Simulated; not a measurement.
**Magnetic state of FeSi2 (Linzhiite) from several starts**

Does FeSi2 (Linzhiite) prefer parallel or opposed moments?

Program: an electronic-structure code. Level of theory: PBEsol; plane-wave spin-polarised DFT, collinear, default PAW files, self-consistent single point. Results are calculated unless marked as measured.

## (1) Set-up

It takes space group P4/mmm (No. 123, tetragonal). The conventional cell has a = 2.684 Å, b = 2.684 Å, c = 5.128 Å, α = 90.00°, β = 90.00°, γ = 90.00°. Fe has 8 Si at 2.35 Å nearest. Si has 4 Fe at 2.35 Å and 1 Si at 2.36 Å nearest. Farther neighbours are not listed.

Structure file:

```cif
data_structure
_symmetry_space_group_name_H-M 'P4/mmm'
_symmetry_Int_Tables_number 123
_cell_length_a 2.6840
_cell_length_b 2.6840
_cell_length_c 5.1280
_cell_angle_alpha 90.000
_cell_angle_beta 90.000
_cell_angle_gamma 90.000
_cell_volume 36.94
loop_
_atom_site_label
_atom_site_type_symbol
_atom_site_symmetry_multiplicity
_atom_site_Wyckoff_symbol
_atom_site_fract_x
_atom_site_fract_y
_atom_site_fract_z
_atom_site_occupancy
Fe1 Fe 1 a 0.00000 0.00000 0.00000 1
Si1 Si 2 h 0.50000 0.50000 0.27000 1
```

## (2) Start 1: ferro +

The first start has every moment pointing the same way.

Input file input.yaml:

```yaml
crystal:
  lattice:
    - [2.684, 0.0, 0.0]
    - [0.0, 2.684, 0.0]
    - [0.0, 0.0, 5.128]
  atoms:
    - { symbol: Fe, position: [0.0, 0.0, 0.0], spin: 2.8 }
    - { symbol: Si, position: [0.5, 0.5, 0.27] }
    - { symbol: Si, position: [0.5, 0.5, 0.73] }
magnetization:
  spin_polarized: true
kpoints:
  mp_grid: { grid: [12, 12, 8] }
hamiltonian:
  xc: pbesol
scf:
  occupations: { method: fermi_dirac, width: 0.05 }
  lower_state_search: "off"
checkpoint:
  write: ground.run
  compress: false
  write_wavefunctions: false
  write_every: 100000
```

Launch:

```
dft run input.yaml --threads 2 --pin off --max-ram 5120MiB --backend cpu --events-out ev --progress --plain --runs-dir out
```

Numbers of over 12 decimals in the logs are rounded to 6 here.

Output:

```text
Engine: dft, aarch64-unknown-linux-gnu
Pseudopotentials: kind: paw
Pseudopotential: Fe, paw, valence charge 16, recommended cutoff 420 eV (normal), Fe.paw
Pseudopotential: Si, paw, valence charge 4, recommended cutoff 420 eV (normal), Si.paw
Functional definition: PBEsol
  exchange = pbesol_x
  correlation = pbesol_c
Crystal: 3 atoms, lattice volume = 36.941 Å³
Basis set: ecut = 420 eV, 741 PW (Γ)
Bands: 18, of which v1, the nominal top of the filled ones, is band 12 counted from 1 (11 counted from 0)
Symmetry: 16 space group operations
Space group: P4/mmm (ITA 123), of the structure as read, at distance tolerance 3.3e-5 Å
Magnetic group: BNS 123.339 (UNI 999), of the structure as read, at distance tolerance 3.3e-5 Å
k-points: 140 of 1152
Non-local potential: Fe, projectors of the file, l = 0: 3, l = 1: 2, l = 2: 3, l = 3: 1
Non-local potential: Si, projectors of the file, l = 0: 2, l = 1: 2, l = 2: 2
PAW form: soft (Blöchl's): semilocal exchange-correlation on the pseudo side does not see the compensation charge
PAW frozen core: Fe, regenerated for the run's functional, and the local potential with it (the file was generated under x = pbe(κ = 0.804, μ = 0.219515), c = pbe(β = 0.066725))
PAW frozen core: Si, regenerated for the run's functional, and the local potential with it (the file was generated under x = pbe(κ = 0.804, μ = 0.219515), c = pbe(β = 0.066725))
PAW one-centre angular grid: Fe, 590 points (default); XC on 64 Gauss nodes
PAW one-centre angular grid: Si, 110 points (default); XC on 64 Gauss nodes
Initial density: superposition of atomic densities (chi_scale 0.1, normalization cell)
Starting moments: Σ|m| = 2.8 μB on 1 of 3 sites
Initial wavefunctions: pseudopotential atomic-orbital guess
Functional: x = pbesol(κ = 0.804, μ = 0.123457), c = pbesol(β = 0.046)
SCF iter   1: F=—  HF=-5693.945205 eV  |F-HF|=—  |Δ(HF+E_count)|=         —  Δρ=1.40e-1 (↑6.33e-2 ↓1.40e-1)  dr2=9.21e0  dr2_m=3.17e0  M=0.919 μB ∫|m|=1.259 μB  β_m=0.30  ethr=3.10e-3  ⟨swp⟩=5.9  Hψ=25451  notcnv=0
preconditioner: auto → none  [metal: Δε(μ)=0.018 eV  Ē_g=9.553 eV  σ=0.050 eV  W_gap=0.09  n_scr=8 (ndim 8)  ℏωp=24.4 eV  f_vac=0.000  D(μ)=0.96/eV (n_scr^D=2)  sad-step TF]
SCF iter   2: F=—  HF=-5693.475176 eV  |F-HF|=—  |Δ(HF+E_count)|=   4.70e-1  Δρ=9.93e-2 (↑9.93e-2 ↓5.47e-2)  dr2=2.01e0  dr2_m=1.73e0  M=0.891 μB ∫|m|=1.254 μB  β_m=0.30  ethr=3.10e-3  ⟨swp⟩=3.3  Hψ=11615  notcnv=0  defer=331
SCF iter   3: F=—  HF=-5693.034172 eV  |F-HF|=—  |Δ(HF+E_count)|=   4.41e-1  Δρ=7.16e-2 (↑7.16e-2 ↓5.44e-2)  dr2=2.45e-1  dr2_m=1.28e0  M=0.694 μB ∫|m|=1.114 μB  β_m=0.30  ethr=3.10e-3  ⟨swp⟩=2.9  Hψ=10434  notcnv=0  defer=341
SCF iter   4: F=—  HF=-5693.083567 eV  |F-HF|=—  |Δ(HF+E_count)|=   4.94e-2  Δρ=5.56e-2 (↑5.56e-2 ↓5.18e-2)  dr2=5.14e-2  dr2_m=9.57e-1  M=0.554 μB ∫|m|=0.969 μB  β_m=0.30  ethr=1.02e-3  ⟨swp⟩=2.6  Hψ=8556  notcnv=0  defer=339
SCF iter   5: F=—  HF=-5693.150308 eV  |F-HF|=—  |Δ(HF+E_count)|=   6.67e-2  Δρ=4.63e-2 (↑4.63e-2 ↓4.49e-2)  dr2=2.39e-3  dr2_m=7.03e-1  M=0.454 μB ∫|m|=0.841 μB  β_m=0.30  ethr=2.14e-4  ⟨swp⟩=2.1  Hψ=8345  notcnv=0  defer=339
SCF iter   6: F=—  HF=-5693.211251 eV  |F-HF|=—  |Δ(HF+E_count)|=   6.09e-2  Δρ=4.04e-2 (↑4.04e-2 ↓3.91e-2)  dr2=1.69e-3  dr2_m=5.33e-1  M=0.365 μB ∫|m|=0.723 μB  β_m=0.30  ethr=9.97e-6  ⟨swp⟩=2.5  Hψ=9660  notcnv=0  defer=333
SCF iter   7: F=—  HF=-5693.255463 eV  |F-HF|=—  |Δ(HF+E_count)|=   4.42e-2  Δρ=3.39e-2 (↑3.32e-2 ↓3.39e-2)  dr2=3.11e-4  dr2_m=3.81e-1  M=0.305 μB ∫|m|=0.629 μB  β_m=0.30  ethr=7.04e-6  ⟨swp⟩=2.5  Hψ=9327  notcnv=0  defer=318
SCF iter   8: F=—  HF=-5693.287578 eV  |F-HF|=—  |Δ(HF+E_count)|=   3.21e-2  Δρ=2.90e-2 (↑2.90e-2 ↓2.79e-2)  dr2=7.86e-4  dr2_m=2.74e-1  M=0.255 μB ∫|m|=0.549 μB  β_m=0.30  ethr=1.30e-6  ⟨swp⟩=2.4  Hψ=9587  notcnv=0  defer=308
SCF iter   9: F=—  HF=-5693.310304 eV  |F-HF|=—  |Δ(HF+E_count)|=   2.27e-2  Δρ=2.47e-2 (↑2.47e-2 ↓2.29e-2)  dr2=2.00e-3  dr2_m=1.91e-1  M=0.223 μB ∫|m|=0.483 μB  β_m=0.30  ethr=1.30e-6  ⟨swp⟩=2.3  Hψ=9113  notcnv=0  defer=302
Mixer restart at iter 9: flushing history
spin-set hold released at iteration 9 (site moments contracting): the magnetisation degrees of freedom join the quasi-Newton model from the next iteration; the mixer history was flushed
[...]
SCF iter  14: F=—  HF=-5693.359478 eV  |F-HF|=—  |Δ(HF+E_count)|=   1.42e-3  Δρ=8.20e-4 (↑8.20e-4 ↓6.93e-4)  dr2=3.88e-5  dr2_m=1.85e-4  M=0.065 μB ∫|m|=0.090 μB  β_m=0.92  ethr=5.33e-8  ⟨swp⟩=3.3  Hψ=10818  notcnv=0  defer=258
SCF iter  15: F=—  HF=-5693.359972 eV  |F-HF|=—  |Δ(HF+E_count)|=   4.94e-4  Δρ=5.99e-4 (↑4.16e-4 ↓5.99e-4)  dr2=4.18e-4  dr2_m=5.67e-5  M=0.037 μB ∫|m|=0.050 μB  β_m=0.70  ethr=5.33e-8  ⟨swp⟩=3.0  Hψ=9962  notcnv=0  defer=258
SCF iter  16: F=—  HF=-5693.359891 eV  |F-HF|=—  |Δ(HF+E_count)|=   8.11e-5  Δρ=3.49e-4 (↑3.42e-4 ↓3.49e-4)  dr2=1.80e-6  dr2_m=4.03e-5  M=0.029 μB ∫|m|=0.040 μB  β_m=0.85  ethr=5.33e-8  ⟨swp⟩=3.0  Hψ=9659  notcnv=0  defer=256
SCF iter  17: F=—  HF=-5693.359955 eV  |F-HF|=—  |Δ(HF+E_count)|=   6.36e-5  Δρ=1.63e-4 (↑1.27e-4 ↓1.63e-4)  dr2=8.39e-7  dr2_m=7.04e-6  M=0.013 μB ∫|m|=0.018 μB  β_m=0.93  ethr=7.49e-9  ⟨swp⟩=3.1  Hψ=9742  notcnv=0  defer=256
SCF iter  18: F=—  HF=-5693.359969 eV  |F-HF|=—  |Δ(HF+E_count)|=   1.40e-5  Δρ=4.66e-5 (↑1.81e-5 ↓4.66e-5)  dr2=3.31e-7  dr2_m=3.41e-7  M=0.003 μB ∫|m|=0.004 μB  β_m=0.96  ethr=3.50e-9  ⟨swp⟩=3.0  Hψ=9557  notcnv=0  defer=256
SCF iter  19: F=—  HF=-5693.359970 eV  |F-HF|=—  |Δ(HF+E_count)|=   1.24e-6  Δρ=7.57e-5 (↑5.05e-5 ↓7.57e-5)  dr2=6.13e-6  dr2_m=5.93e-8  M=-0.001 μB ∫|m|=0.002 μB  β_m=0.57  ethr=1.38e-9  ⟨swp⟩=2.7  Hψ=8946  notcnv=0  defer=256  recentre
SCF iter  20: F=—  HF=-5693.359969 eV  |F-HF|=—  |Δ(HF+E_count)|=   6.00e-7  Δρ=2.00e-5 (↑5.86e-6 ↓2.00e-5)  dr2=1.08e-7  dr2_m=4.94e-8  M=0.001 μB ∫|m|=0.002 μB  β_m=0.56  ethr=1.38e-9  ⟨swp⟩=2.4  Hψ=8512  notcnv=0  defer=256
iter 21 did not close the SCF: its close was put off for a magnetic moment that had not settled (scf_convergence_deferred on its scf_iter line)
SCF iter  21: F=-5693.359969 eV  HF=-5693.359969 eV  |F-HF|=2.00e-9  |Δ(HF+E_count)|=   1.01e-7  Δρ=2.69e-6 (↑7.26e-7 ↓2.69e-6)  dr2=2.44e-9  dr2_m=7.45e-10  M=0.000 μB ∫|m|=0.000 μB  β_m=0.67  ethr=4.17e-10  ⟨swp⟩=2.9  Hψ=10244  notcnv=0
SCF iter  22: F=-5693.359969 eV  HF=-5693.359969 eV  |F-HF|=1.82e-12  |Δ(HF+E_count)|=   1.90e-9  Δρ=2.79e-7 (↑1.68e-7 ↓2.79e-7)  dr2=1.88e-11  dr2_m=1.18e-11  M=0.000 μB ∫|m|=0.000 μB  ethr=1.02e-11  ⟨swp⟩=1.0  Hψ=14356  notcnv=0
WARN: the starting moments were not kept: the SCF closed with an absolute magnetisation of 1.7e-5 μB, where they sum to 2.8 μB in size (1 site). That is at most 0.1 of that sum. Measured as dr2_m measures the in/out step, that magnetisation stands 4.4e-10 eV from none, at or under the dr2_threshold of 1.0e-7 eV: it is no larger than a step whose dr2_m would equal this threshold. The system may hold no moment; this SC [...]
SCF 1 converged in 22 iterations: F = -5693.359969 eV  dr2 = 1.88e-11
  greatest PAW one-centre occupation: 1.001 electrons in one spin orbital (limit 2), on the Fe atom at site 0 (counted from 0), in its partial waves of l = 1
SCF converged after 22 iterations
Magnetization: 0.0000 μB (12.0000 up, 12.0000 down)
Absolute magnetization: 0.0000 μB (∫|ρ↑−ρ↓|, with the PAW one-centre terms)
Spin contamination: 0.0000 ħ² per cell (⟨S²⟩ above its minimum at these occupations)
Per-site moments (μB) at R_I (Å): [(1.4897085035137963e-5, 0.969062), (-5.329536185200948e-7, 0.969062), (-5.329536185136123e-7, 0.969062)]
Free energy (F): -5693.359969 eV
Harris-Foulkes:  -5693.359969 eV  (|F-HF|=1.82e-12)
Internal energy: -5693.350465 eV  (E = F + TS)
E sigma→0 (E₀):  -5693.355217 eV
Entropy (-TS):   -0.009505 eV (-3.168 meV/atom)
Fermi energy:    14.259460 eV
--- Per-component energies (eV) ---
  E_band       = -224.564658
  E_kinetic    = 448.213873
  E_local      = -3524.614227  (includes V_loc(G=0)·N_el)
  E_nonlocal   = 264.058764
  E_hartree    = 1570.403945
  E_xc         = -232.718395
  E_vxc        = -253.415087  (∫ρ·V_xc dr)
  E_paw        = -2330.833344  (= ΣΔE_a)
  E_vpaw       = -299.616353  (= ΣTr[D̂ρ^β])
  E_aug_tail   = 0.000800  (compensation charges beyond the density's cutoff)
  E_ewald      = -1888.104205
  E_core_change = 0.242323  (= ΣΔE_core)
  E_smearing   = -0.009505  (= −TS)
  E_closure    = -0.000000  (closes the sum)
  Σ components = -5693.359969   (vs F -5693.359969, Δ=0.00e0)
```

Run time: 10 s. Hardware: 2 threads of Arm Neoverse V2, shared host; peak memory 0.39 GiB; 19 s of CPU time.

In the SCF lines HF is the Harris–Foulkes energy and dr2 the Hartree energy of the density residual, in eV; the loop may stop once dr2 is under the threshold and the program's other checks hold. Hψ counts applications of the Hamiltonian.

The site moment vanishes on all atoms.

The run ends non-magnetic by the rule used here (no moment over 0.15 μB; the largest is 0.000).

## (3) Order 2, typed as antiferro q=(0,1/2,0) +−

Wavevectors q are in fractions of the reciprocal vectors of the first cell as typed.

Now an order with opposed moments, at the same cutoff and smearing.

This order needs a doubled cell of 6 atoms.

input.yaml, the sections that differ from step 2:

```yaml
crystal:
  lattice:
    - [2.684, 0.0, 0.0]
    - [0.0, 5.368, 0.0]
    - [0.0, 0.0, 5.128]
  atoms:
    - { symbol: Fe, position: [0.0, 0.0, 0.0], spin: 2.8 }
    - { symbol: Fe, position: [0.0, 0.5, 0.0], spin: -2.8 }
    - { symbol: Si, position: [0.5, 0.25, 0.27] }
    - { symbol: Si, position: [0.5, 0.75, 0.27] }
    - { symbol: Si, position: [0.5, 0.25, 0.73] }
    - { symbol: Si, position: [0.5, 0.75, 0.73] }
kpoints:
  mp_grid: { grid: [12, 6, 8] }
# magnetization, hamiltonian, scf, checkpoint: as in step 2
```

Output:

```text
[...]
Crystal: 6 atoms, lattice volume = 73.883 Å³
Basis set: ecut = 420 eV, 1465 PW (Γ)
Bands: 33, of which v1, the nominal top of the filled ones, is band 24 counted from 1 (23 counted from 0)
Symmetry: 8 space group operations
[...]
k-points: 140 of 576
[...]
Starting moments: Σ|m| = 5.6 μB on 2 of 6 sites
Starting magnetic order: antiferromagnet; a translation exchanges its spin sublattices: spin-degenerate at every k-point
[...]
SCF iter   1: F=—  HF=-11387.894759 eV  |F-HF|=—  |Δ(HF+E_count)|=         —  Δρ=1.05e-1 (↑1.05e-1 ↓1.05e-1)  dr2=1.61e1  dr2_m=5.96e0  M=0.000 μB ∫|m|=2.588 μB  β_m=0.30  ethr=3.10e-3  ⟨swp⟩=6.3  Hψ=20542  notcnv=0  defer=15
[...]
spin=Collinear: Kerker preconditioning applied to the charge; magnetization (m = ρ↑ − ρ↓) channel mixes plain (no charge-response kernel on spin).
SCF iter   2: F=—  HF=-11387.062148 eV  |F-HF|=—  |Δ(HF+E_count)|=   8.33e-1  Δρ=8.01e-2 (↑8.01e-2 ↓8.01e-2)  dr2=3.90e0  dr2_m=3.51e0  M=0.000 μB ∫|m|=2.504 μB  β_m=0.30  ethr=3.10e-3  ⟨swp⟩=3.7  Hψ=10047  notcnv=0  defer=304
[...]
SCF iter  22: F=-11386.719939 eV  HF=-11386.719939 eV  |F-HF|=0.00e0  |Δ(HF+E_count)|=  9.28e-11  Δρ=1.16e-7 (↑1.16e-7 ↓1.16e-7)  dr2=1.19e-11  dr2_m=4.68e-12  M=0.000 μB ∫|m|=0.000 μB  ethr=1.00e-12  ⟨swp⟩=1.2  Hψ=12618  notcnv=0
[...]
SCF 1 converged in 22 iterations: F = -11386.719939 eV  dr2 = 1.19e-11
[...]
SCF converged after 22 iterations
Magnetization: 0.0000 μB (24.0000 up, 24.0000 down)
Absolute magnetization: 0.0000 μB (∫|ρ↑−ρ↓|, with the PAW one-centre terms)
[...]
Per-site moments (μB) at R_I (Å): [(-4.449474206881189e-6, 0.969062), (4.449474206881186e-6, 0.969062), (3.2727352247922776e-18, 0.969062), (-3.272523713942244e-18, 0.969062), (2.6341878453438202e-18, 0.969062), (-2.634117695136828e-18, 0.969062)]
Free energy (F): -11386.719939 eV
[...]
Internal energy: -11386.700929 eV  (E = F + TS)
E sigma→0 (E₀):  -11386.710434 eV
Entropy (-TS):   -0.019009 eV (-3.168 meV/atom)
Fermi energy:    14.259461 eV
[...]
```

Wall time 19 s (2 threads); peak memory 0.63 GiB.

The site moment vanishes on all atoms.

The run ends non-magnetic by the rule used here (no moment over 0.15 μB; the largest is 0.000).

## (4) Results

| Item | Value |
| --- | --- |
| lowest state found | non-magnetic |
| starts that kept a moment | 0 of 2 |

None of the 2 starts keeps a moment, so these runs find no magnetism at this level; orders in larger cells may still exist. The runs' energies spread over under 0.001 meV an atom.

What this leaves open: Only free energies at a smearing of 0.05 eV are compared; with states at the Fermi level the differences shift at zero width. Only the starts of this study were tried, which is no proof of the ground state: further patterns and wavevectors are not in the ranking. The cell is a database entry; whether it is the phase that this substance takes at low temperature was not checked, so the results belong to this structure alone. The program's own search for lower states was off in the run that this rests on.

[Logs and program files are shortened in this print: banners, set-up blocks, solver, clock and traceback lines can be left out without a mark of their own.]

[Logs are printed without paths, hosts, clocks, repeated set-up lines and the standing remarks that a program may print on its own settings, such as how far it seeks lower states.]

[Hosts, paths, dates, database ids (printed as entryN), source tags and the programs' standing remarks are cut or masked in the printed files.]

[Where a cell is said to come from a database of computed structures, the database is the Materials Project.]
